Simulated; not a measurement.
# What other settings do to the phonons of MgPd (Pm-3m)

Wanted: the effect of changed and faulty phonon settings on MgPd (Pm-3m).

Calculated with an electronic-structure code; DFT PBEsol, scalar-relativistic, plane waves, PAW.

**1. Starting point**

The structure is cubic, space group Pm-3m (No. 221). Conventional cell: a = 3.142 Å, b = 3.142 Å, c = 3.142 Å, α = 90.00°, β = 90.00°, γ = 90.00°. Nearest to Mg lie 8 Pd at 2.72 Å. Pd has 8 Mg at 2.72 Å nearest. Farther neighbours are not listed.

**2. Modes at Γ**

The cell comes from relaxations at this level that are not shown. The zone centre comes first: it holds the modes that light can see, as far as symmetry allows. No field response is asked, since the mesh shows no gap.

Input file input.yaml:

```yaml
crystal:
  lattice:
    - [3.1421578943, 0.0, 0.0]
    - [0.0, 3.1421578943, 0.0]
    - [0.0, 0.0, 3.1421578943]
  atoms:
    - { symbol: Mg, position: [0.0, 0.0, 0.0] }
    - { symbol: Pd, position: [0.5, 0.5, 0.5] }
kpoints:
  mp_grid: { grid: [16, 16, 16] }
hamiltonian:
  xc: pbesol
scf:
  occupations: { method: methfessel_paxton, width: 0.2 }
output:
  eigenvalues: true
phonons:
  method: dfpt
```

Run with:

```sh
$ dft run input.yaml --threads 4 --pin off --max-ram 7168MiB --backend cpu --events-out ev --progress --plain --runs-dir out
```

Numbers of over 12 decimals in the logs are rounded to 6 here.

The log of the run:

```text
Engine: dft, aarch64-unknown-linux-gnu
Pseudopotentials: kind: paw
Pseudopotential: Mg, paw, valence charge 10, recommended cutoff 420 eV (normal), Mg.paw
Pseudopotential: Pd, paw, valence charge 18, recommended cutoff 420 eV (normal), Pd.paw
Functional definition: PBEsol
  exchange = pbesol_x
  correlation = pbesol_c
Crystal: 2 atoms, lattice volume = 31.023 Å³
Basis set: ecut = 420 eV, 619 PW (Γ), exchange–correlation on 48×48×48 points (8 copies of the dense FFT grid, shifted against one another)
Bands: 18, of which v1, the nominal top of the filled ones, is band 14 counted from 1 (13 counted from 0)
Symmetry: 48 space group operations
k-points: 405 of 4096 (irreducible under 8 space group operations, time reversal used)
Non-local potential: Mg, projectors of the file, l = 0: 3, l = 1: 2, l = 2: 1
Non-local potential: Pd, projectors of the file, l = 0: 2, l = 1: 2, l = 2: 2, l = 3: 1
PAW form: soft (Blöchl's): semilocal exchange-correlation on the pseudo side does not see the compensation charge
PAW frozen core: Mg, regenerated for the run's functional, and the local potential with it (the file was generated under x = pbe(κ = 0.804, μ = 0.219515), c = pbe(β = 0.066725))
PAW frozen core: Pd, regenerated for the run's functional, and the local potential with it (the file was generated under x = pbe(κ = 0.804, μ = 0.219515), c = pbe(β = 0.066725))
PAW one-centre angular grid: Mg, 110 points (default); XC on 64 Gauss nodes
PAW one-centre angular grid: Pd, 590 points (default); XC on 64 Gauss nodes
Initial density: superposition of atomic densities (neutral atoms: chi_scale 0, normalization atom), corrected by the library's trained network
Initial wavefunctions: pseudopotential atomic-orbital guess
Functional: x = pbesol(κ = 0.804, μ = 0.123457), c = pbesol(β = 0.046)
SCF iter   1: F=—  HF=-8820.104061 eV  |F-HF|=—  |Δ(HF+E_count)|=         —  Δρ=8.87e-3  dr2=2.53e-2  ethr=1.77e-3  ⟨swp⟩=5.0  Hψ=32935  notcnv=0
preconditioner: auto → none  [metal: Δε(μ)=0.028 eV  Ē_g=9.340 eV  σ=0.200 eV  W_gap=0.12  n_scr=6 (ndim 8)  ℏωp=23.1 eV  f_vac=0.000  D(μ)=0.73/eV (n_scr^D=6)  sad-step TF]
SCF iter   2: F=—  HF=-8820.100100 eV  |F-HF|=—  |Δ(HF+E_count)|=   3.96e-3  S|Δr|=    0.00e0  Δρ=4.39e-3  dr2=6.99e-3  ethr=9.04e-5  ⟨swp⟩=1.1  Hψ=10730  notcnv=0
SCF iter   3: F=—  HF=-8820.098622 eV  |F-HF|=—  |Δ(HF+E_count)|=   1.48e-3  S|Δr|=    0.00e0  Δρ=4.25e-4  dr2=5.24e-5  ethr=2.49e-5  ⟨swp⟩=2.0  Hψ=8736  notcnv=0
SCF iter   4: F=—  HF=-8820.098612 eV  |F-HF|=—  |Δ(HF+E_count)|=   1.09e-5  S|Δr|=    0.00e0  Δρ=5.27e-5  dr2=3.19e-7  ethr=1.87e-7  ⟨swp⟩=2.3  Hψ=10359  notcnv=0
SCF iter   5: F=—  HF=-8820.098612 eV  |F-HF|=—  |Δ(HF+E_count)|=   6.88e-7  S|Δr|=    0.00e0  Δρ=1.40e-5  dr2=4.11e-8  ethr=1.14e-9  ⟨swp⟩=2.0  Hψ=12679  notcnv=0
SCF iter   6: F=—  HF=-8820.098612 eV  |F-HF|=—  |Δ(HF+E_count)|=   5.00e-9  S|Δr|=    0.00e0  Δρ=8.89e-7  dr2=1.58e-10  ethr=1.47e-10  ⟨swp⟩=2.5  Hψ=11505  notcnv=0
SCF iter   7: F=-8820.098612 eV  HF=-8820.098612 eV  |F-HF|=1.82e-12  |Δ(HF+E_count)|=  1.09e-11  S|Δr|=    0.00e0  Δρ=8.78e-8  dr2=1.18e-12  ethr=1.00e-12  ⟨swp⟩=5.5  Hψ=29717  notcnv=0
SCF 1 converged in 7 iterations: F = -8820.098612 eV  dr2 = 1.18e-12
  greatest PAW one-centre occupation: 1.000 electrons in one spin orbital (limit 2), on the Mg atom at site 0 (counted from 0), in its partial waves of l = 0
DFPT response loops at Γ: preconditioner auto → Kerker (q_TF=auto, 2.682 Å⁻¹) (partly filled bands, converged f_vac=0.000); β = 1.00, the filter's whole step (`scf.mixing.beta` (0.50) is not read by the response loops under this deck's `scf.mixing.preconditioner`; to damp them name `kerker` or `kerker_dos`, under which they read `scf.mixing.beta`, and type it under 1.00, their step now; both keys bind the ground state too); Broyden in place of MSR1
SCF converged after 7 iterations
Stability not checked: this state was not tested for a lower state beside it, because cold or Methfessel-Paxton smearing, or corrected tetrahedra, fill the levels in a way that the test cannot read (fill_not_monotonic; see scf.lower_state_search)
Free energy (F): -8820.098612 eV
Harris-Foulkes:  -8820.098612 eV  (|F-HF|=1.82e-12)
Internal energy: -8820.099341 eV  (E = F + TS)
E sigma→0 (E₀):  -8820.098794 eV
Entropy (-TS):   0.000729 eV (0.364 meV/atom)
Fermi energy:    13.873650 eV
--- Per-component energies (eV) ---
  E_band       = -518.556591
  E_kinetic    = 592.588775
  E_local      = -3472.730367  (includes V_loc(G=0)·N_el)
  E_nonlocal   = 314.888745
  E_hartree    = 1326.564645
  E_xc         = -197.683880
  E_vxc        = -250.111117  (∫ρ·V_xc dr)
  E_paw        = -3966.037998  (= ΣΔE_a)
  E_vpaw       = -356.322140  (= ΣTr[D̂ρ^β])
  E_aug_tail   = 0.000170  (compensation charges beyond the density's cutoff)
  E_ewald      = -3418.050817
  E_core_change = 0.361386  (= ΣΔE_core)
  E_smearing   = 0.000729  (= −TS)
  E_closure    = -0.000000  (closes the sum)
  Σ components = -8820.098612   (vs F -8820.098612, Δ=0.00e0)
--- Band table (eV; the first three rows and the last of 405) ---
  k-point 0: bands = [... 10 lower, 9.7122, 11.7647, 11.7647, 11.7647, 20.9407, 20.9407, 20.9407, 23.7605]
  k-point 1: bands = [... 10 lower, 9.7407, 11.7304, 11.7304, 11.7685, 20.3336, 21.0320, 21.0320, 23.7085]
  k-point 2: bands = [... 10 lower, 9.8223, 11.6350, 11.6350, 11.7795, 19.1430, 21.2972, 21.2972, 23.5595]
  k-point 404: bands = [... 10 lower, 9.5465, 12.5306, 12.5306, 17.2593, 17.2593, 17.2593, 20.2667, 21.0756]
--- Phonons (Γ-DFPT): 2 representative perturbations + reference, on 405 of 4096 k-points (Σ response iterations 7) ---
  k mesh reduced under 8 symmetry operations, with k and −k counted as one. Each operation leaves every solved perturbation unchanged. A smaller set is not used because it would not reduce the number of displacements times k-points to solve
  ASR residual: 1.617e-5 → 0.000e0 eV/Å²; symmetrization residual: 4.636e-6 eV/Å²
  ASR residual per site (eV/Å²): 1.62e-5 2.85e-6
  Γ frequencies (cm⁻¹): 0.00 0.00 0.00 248.30 248.30 248.30
  non-analytic LO–TO correction: not included (Born effective charges unavailable; polar crystals: no LO–TO splitting at Γ)
```

Run time: 26 s. Hardware: 4 threads of Arm Neoverse N1, shared host; peak memory 0.82 GiB.

In the SCF lines HF is the Harris–Foulkes energy and dr2 the Hartree energy of the density residual, in eV; the loop may stop once dr2 is under the threshold and the program's other checks hold. Hψ counts applications of the Hamiltonian.

Numbers from this step:

| Item | Value |
| --- | --- |
| volume per atom | 15.51 Å³ |
| gap on the k-mesh | 0 eV |
| sum-rule residual before enforcement | 1.62e-5 eV/Å² |
| point group | m-3m |
| highest optical mode at the zone centre (no LO-TO term) | 248.3 cm⁻¹ |
| lowest optical zone-centre mode | 248.3 cm⁻¹ |

Patterns of degenerate modes are one choice out of their space. Modes at Γ, with each element's share of the kinetic energy:

| mode | frequency (cm⁻¹) | symmetry | Mg % | Pd % |
| --- | --- | --- | --- | --- |
| 1 | 0.0 | acoustic | 19 | 81 |
| 2 | 0.0 | acoustic | 19 | 81 |
| 3 | 0.0 | acoustic | 19 | 81 |
| 4 | 248.3 | T1u | 81 | 19 |
| 5 | 248.3 | T1u | 81 | 19 |
| 6 | 248.3 | T1u | 81 | 19 |

Displacements in mode 6 (248.3 cm⁻¹), the largest set to 1:
```
Mg1  1.00  0.00  0.00
Pd2 -0.23  0.00  0.00
```

Before it was imposed, the acoustic sum rule was missed by 1.6e-5 eV/Å². Small misses are needed for a sound result but don't prove that mesh and cutoff are converged. The lowest optical mode is real, 248 cm⁻¹.

**3. Phonons on a q mesh**

Stability and thermal properties need the whole zone. Linear response on a 4×4×4 q mesh gives force constants as far as a supercell of that size would.

Changes to input.yaml since step 2:

```diff
@@ -18 +18,8 @@
   method: dfpt
+  qmesh: [4, 4, 4]
+  temperatures: { t_max: 1000, t_step: 50 }
+  qpath:
+    path:
+      - [[0.0, 0.0, 0.0], [0.0, 0.5, 0.0], [0.5, 0.5, 0.0], [0.0, 0.0, 0.0], [0.5, 0.5, 0.5], [0.0, 0.5, 0.0]]
+      - [[0.5, 0.5, 0.5], [0.5, 0.5, 0.0]]
+    npoints: 10
```

The log of the run:

```text
[...]
Crystal: 2 atoms, lattice volume = 31.023 Å³
Basis set: ecut = 420 eV, 619 PW (Γ), exchange–correlation on 48×48×48 points (8 copies of the dense FFT grid, shifted against one another)
Bands: 18, of which v1, the nominal top of the filled ones, is band 14 counted from 1 (13 counted from 0)
Symmetry: 48 space group operations
k-points: 165 of 4096
[...]
SCF iter   1: F=—  HF=-8820.104123 eV  |F-HF|=—  |Δ(HF+E_count)|=         —  Δρ=8.86e-3  dr2=2.53e-2  ethr=1.77e-3  ⟨swp⟩=5.0  Hψ=13440  notcnv=0
[...]
SCF iter   7: F=-8820.098612 eV  HF=-8820.098612 eV  |F-HF|=0.00e0  |Δ(HF+E_count)|=  5.09e-11  S|Δr|=    0.00e0  Δρ=8.67e-8  dr2=9.53e-13  ethr=1.00e-12  ⟨swp⟩=5.6  Hψ=12099  notcnv=0
SCF 1 converged in 7 iterations: F = -8820.098612 eV  dr2 = 9.53e-13
[...]
iter 1 solved again at ethr=4.79e-9 eV; its pass at ethr=3.10e-3 eV (dr2=1.34e-6 eV) is discarded
SCF iter   1: F=—  HF=-8820.098612 eV  |F-HF|=—  |Δ(HF+E_count)|=         —  Δρ=2.42e-7  dr2=1.25e-11  ethr=4.79e-9  ⟨swp⟩=3.7  Hψ=22079  notcnv=0
eigensolver tolerance schedule: the retry pair's looser diagonalisation over-reported the residual by 107401.11 of it (diagonalisation noise at 0.20 of the residual, at the tolerance the schedule requests for it); recorded, not acted on — ethr = c·dr2/N_el stays at c = 1.0e-1
[...]
SCF iter   2: F=—  HF=-8820.098612 eV  |F-HF|=—  |Δ(HF+E_count)|=   2.84e-8  S|Δr|=    0.00e0  Δρ=2.51e-7  dr2=1.57e-11  ethr=1.00e-12  ⟨swp⟩=2.4  Hψ=5351  notcnv=0
SCF iter   3: F=-8820.098612 eV  HF=-8820.098612 eV  |F-HF|=1.82e-12  |Δ(HF+E_count)|=  5.46e-12  S|Δr|=    0.00e0  Δρ=1.34e-7  dr2=4.31e-12  ethr=1.00e-12  ⟨swp⟩=1.5  Hψ=7654  notcnv=0
SCF 2 converged in 3 iterations: F = -8820.098612 eV  dr2 = 4.31e-12
phonons: the bands overlap, so this run is a metal and interpolates without the dipole-dipole term. If the crystal is really an insulator or semiconductor, its LO-TO splitting is missing
NSCF: frozen V_eff on 165 k-points
WARN: eigensolver did not converge in 7 slots of this pass, the one above among them; of largest residual over every band (k=42): 1 band(s) unlocked (lowest unlocked band 17, counted from 0; max residual 5.12e-4 eV among the unlocked bands, 5.12e-4 eV over every band); of lowest unlocked band (k=37): band 17
[...]
DFPT response loops at q = (0, 0, 0) (fractional): preconditioner auto → Kerker (q_TF=auto, 2.682 Å⁻¹) (partly filled bands, converged f_vac=0.000); β = 1.00, the filter's whole step (`scf.mixing.beta` (0.50) is not read by the response loops under this deck's `scf.mixing.preconditioner`; to damp them name `kerker` or `kerker_dos`, under which they read `scf.mixing.beta`, and type it under 1.00, their step now; both keys bind the ground state too); Broyden in place of MSR1
[...]
SCF converged after 7 iterations
[...]
Free energy (F): -8820.098612 eV
[...]
Internal energy: -8820.099341 eV  (E = F + TS)
E sigma→0 (E₀):  -8820.098794 eV
Entropy (-TS):   0.000729 eV (0.364 meV/atom)
Fermi energy:    13.873650 eV
[...]
--- Band table (eV; the first three rows and the last of 165) ---
  k-point 0: bands = [... 10 lower, 9.7122, 11.7647, 11.7647, 11.7647, 20.9407, 20.9407, 20.9407, 23.7605]
  k-point 1: bands = [... 10 lower, 9.7407, 11.7304, 11.7304, 11.7685, 20.3336, 21.0320, 21.0320, 23.7085]
  k-point 2: bands = [... 10 lower, 9.8223, 11.6350, 11.6350, 11.7795, 19.1430, 21.2972, 21.2972, 23.5595]
  k-point 164: bands = [... 10 lower, 9.5465, 12.5306, 12.5306, 17.2593, 17.2593, 17.2593, 20.2667, 21.0756]
--- Phonons (Γ-DFPT): 2 representative perturbations + reference (Σ response iterations 7) ---
  ASR residual: 2.202e-5 → 0.000e0 eV/Å²; symmetrization residual: 1.323e-6 eV/Å²
  ASR residual per site (eV/Å²): 1.21e-5 2.20e-5
  Γ frequencies (cm⁻¹): 0.00 0.00 0.00 248.30 248.30 248.30
--- Phonons (arbitrary-q DFPT): 10 irreducible q on the 4×4×4 mesh ---
  q = [0.0000, 0.0000, 0.0000] (star 1, of the zone-centre solve; hermiticity 5.90e-7, symmetrization 4.03e-12): -0.00 -0.00 -0.00 248.30 248.30 248.30
  q = [0.0000, 0.0000, 0.2500] (star 6, 4 solved perturbations in 4032 linear systems a pass and spin channel, the states on 1296 of 4096 k-point pairs; hermiticity 9.72e-7, symmetrization 5.72e-13): 77.68 77.68 94.35 240.40 240.40 279.41
[...]
q = [0.0000, 0.2500, -0.5000] (star 12, 6 solved perturbations on 1296 of 4096 k-point pairs; hermiticity 1.37e-6, symmetrization 4.95e-14): 98.83 99.08 120.60 225.29 267.09 304.56
[...]
sum rule: each row above includes the acoustic sum rule's correction from the zone centre's row sums; it moved no ω² by more than (0.37 cm⁻¹)²
  mesh force constants: q→R imaginary residual 2.99e-18; ASR residual 2.202e-5 → 0.000e0 eV/Å²; symmetrization residual 6.217e-15 eV/Å²
  interpolated dispersion: 62 rows × 6 modes
  density of states and harmonic sums: on the 20×20×20 q-mesh, interpolated from the force constants of a 4×4×4 supercell (no non-analytic term)
  largest difference from the sums on the solved wave vectors: F 1.34e-2 eV, S 1.74e-5 and C_V 4.01e-6 eV/K
  zero-point energy: 0.068315 eV/cell   skipped modes (ω ≤ 0): 3   left out of the sums: 6.25e-5 of the cell's modes: C_V's classical limit lies that fraction below 3 k_B per atom; for a crystal, a wire or a layer, F and S can be off by more, and a phonons.interpolated_qmesh denser along its periods is the remedy for the sampling
```

Run time: 15 min. Hardware: 4 threads; peak memory 2.9 GiB; 57 min of CPU time.

This step gave:

| Item | Value |
| --- | --- |
| sum-rule residual before enforcement | 2.20e-5 eV/Å² |
| lowest frequency on the path | 0 cm⁻¹ |
| highest frequency on the path or at a solved wavevector | 320.6 cm⁻¹ |
| mean frequency | 183.7 cm⁻¹ |
| Debye temperature (second moment) | 377 K |
| logarithmic mean frequency | 161.1 cm⁻¹ |
| lowest mode on the q mesh (acoustic modes at Γ apart) | 57.14 cm⁻¹ |
| zero-point energy per atom | 34.16 meV |
| heat capacity at 300 K | 23.11 J/(mol atoms K) |
| vibrational entropy at 300 K | 32.33 J/(mol atoms K) |
| edges of the widest gap between branches, on path and mesh | 127.3, 219.7 cm⁻¹ |

Frequencies (cm⁻¹) solved at each irreducible wavevector; negative means imaginary. Frequencies by wavevector, by row:

| q in reciprocal lattice units | star | mode 1 | mode 2 | mode 3 | mode 4 | mode 5 | mode 6 |
| --- | --- | --- | --- | --- | --- | --- | --- |
| 0 0 0 | 1 | 0 | 0 | 0 | 248.3 | 248.3 | 248.3 |
| 0 0 0.25 | 6 | 77.7 | 77.7 | 94.3 | 240.4 | 240.4 | 279.4 |
| 0 0 -0.5 | 3 | 117.5 | 117.5 | 127.3 | 230.5 | 230.5 | 320.6 |
| 0 0.25 0.25 | 12 | 57.1 | 97.5 | 119 | 233.5 | 271 | 274.8 |
| 0 0.25 -0.5 | 12 | 98.8 | 99.1 | 120.6 | 225.3 | 267.1 | 304.6 |
| 0 -0.5 -0.5 | 3 | 77.6 | 77.6 | 122.2 | 219.7 | 294.6 | 294.6 |
| 0.25 0.25 0.25 | 8 | 92.9 | 92.9 | 118.5 | 267.2 | 267.2 | 269 |
| 0.25 0.25 -0.5 | 12 | 100.5 | 106.6 | 113.9 | 263.4 | 264 | 298.4 |
| 0.25 -0.5 -0.5 | 6 | 105.7 | 105.7 | 118.8 | 260.8 | 294.7 | 294.7 |
| -0.5 -0.5 -0.5 | 1 | 118.4 | 118.4 | 118.4 | 296.4 | 296.4 | 296.4 |

Symmetry leaves 10 wavevectors to solve. The lowest mode among them, the acoustic zeros apart, lies at q = (0, 0.25, 0.25) and is real, 57.1 cm⁻¹.

**4. Test: a larger cell**

The change under test: a larger cell. A larger cell should soften most modes. Against the base run the input also has a 2×2×2 q mesh and a cap on SCF iterations.

Changes to input.yaml since step 3:

```diff
@@ -2,5 +2,5 @@
   lattice:
-    - [3.1421578943, 0.0, 0.0]
-    - [0.0, 3.1421578943, 0.0]
-    - [0.0, 0.0, 3.1421578943]
+    - [3.330687368, 0.0, 0.0]
+    - [0.0, 3.330687368, 0.0]
+    - [0.0, 0.0, 3.330687368]
   atoms:
@@ -14,2 +14,3 @@
   occupations: { method: methfessel_paxton, width: 0.2 }
+  max_iter: 100
 output:
@@ -18,3 +19,3 @@
   method: dfpt
-  qmesh: [4, 4, 4]
+  qmesh: [2, 2, 2]
   temperatures: { t_max: 1000, t_step: 50 }
```

The log of the run:

```text
[...]
Crystal: 2 atoms, lattice volume = 36.949 Å³
Basis set: ecut = 420 eV, 739 PW (Γ), exchange–correlation on 48×48×48 points (8 copies of the dense FFT grid, shifted against one another)
Bands: 18, of which v1, the nominal top of the filled ones, is band 14 counted from 1 (13 counted from 0)
Symmetry: 48 space group operations
k-points: 165 of 4096
[...]
SCF iter   1: F=—  HF=-8819.837805 eV  |F-HF|=—  |Δ(HF+E_count)|=         —  Δρ=8.02e-3  dr2=2.62e-2  ethr=1.77e-3  ⟨swp⟩=4.9  Hψ=12872  notcnv=0
[...]
SCF iter   7: F=-8819.832958 eV  HF=-8819.832958 eV  |F-HF|=3.64e-12  |Δ(HF+E_count)|=  7.28e-12  S|Δr|=    0.00e0  Δρ=1.01e-7  dr2=1.45e-12  ethr=1.00e-12  ⟨swp⟩=6.1  Hψ=12786  notcnv=0
SCF 1 converged in 7 iterations: F = -8819.832958 eV  dr2 = 1.45e-12
[...]
SCF iter   4: F=-8819.832958 eV  HF=-8819.832958 eV  |F-HF|=0.00e0  |Δ(HF+E_count)|=  5.46e-12  S|Δr|=    0.00e0  Δρ=2.67e-8  dr2=2.60e-13  ethr=1.00e-12  ⟨swp⟩=2.7  Hψ=7345  notcnv=0
SCF 2 converged in 4 iterations: F = -8819.832958 eV  dr2 = 2.60e-13
[...]
SCF converged after 7 iterations
[...]
Free energy (F): -8819.832958 eV
[...]
Internal energy: -8819.831651 eV  (E = F + TS)
E sigma→0 (E₀):  -8819.832631 eV
Entropy (-TS):   -0.001307 eV (-0.654 meV/atom)
Fermi energy:    10.969141 eV
[...]
--- Band table (eV; the first three rows and the last of 165) ---
  k-point 0: bands = [... 10 lower, 7.7003, 9.2263, 9.2263, 9.2263, 17.3484, 17.3484, 17.3484, 20.0614]
  k-point 1: bands = [... 10 lower, 7.7212, 9.2003, 9.2003, 9.2291, 16.7830, 17.4277, 17.4277, 20.0352]
  k-point 2: bands = [... 10 lower, 7.7807, 9.1280, 9.1280, 9.2372, 15.6756, 17.6594, 17.6594, 19.9592]
  k-point 164: bands = [... 10 lower, 7.4961, 9.8108, 9.8108, 14.3110, 14.3110, 14.3110, 16.2275, 17.1901]
[...]
ASR residual: 9.152e-5 → 0.000e0 eV/Å²; symmetrization residual: 2.151e-6 eV/Å²
  ASR residual per site (eV/Å²): 9.15e-5 9.33e-7
  Γ frequencies (cm⁻¹): 0.00 0.00 0.00 169.31 169.31 169.31
--- Phonons (arbitrary-q DFPT): 4 irreducible q on the 2×2×2 mesh ---
[...]
interpolated dispersion: 62 rows × 6 modes
[...]
```

Elapsed: 2.6 min, on 4 threads; peak memory 1.3 GiB; 10 min of CPU time.

The run finished. A setting was moved off its sound value on purpose, so it serves as a test and not as the result.

The fault put into the input: a cell 6 % too long on each side.

(Continued in part 2 of 2.)

[Logs are printed without paths, hosts, clocks, repeated set-up lines and the standing remarks that a program may print on its own settings, such as how far it seeks lower states.]

[Hosts, paths, dates, database ids (printed as entryN), source tags and the programs' standing remarks are cut or masked in the printed files.]
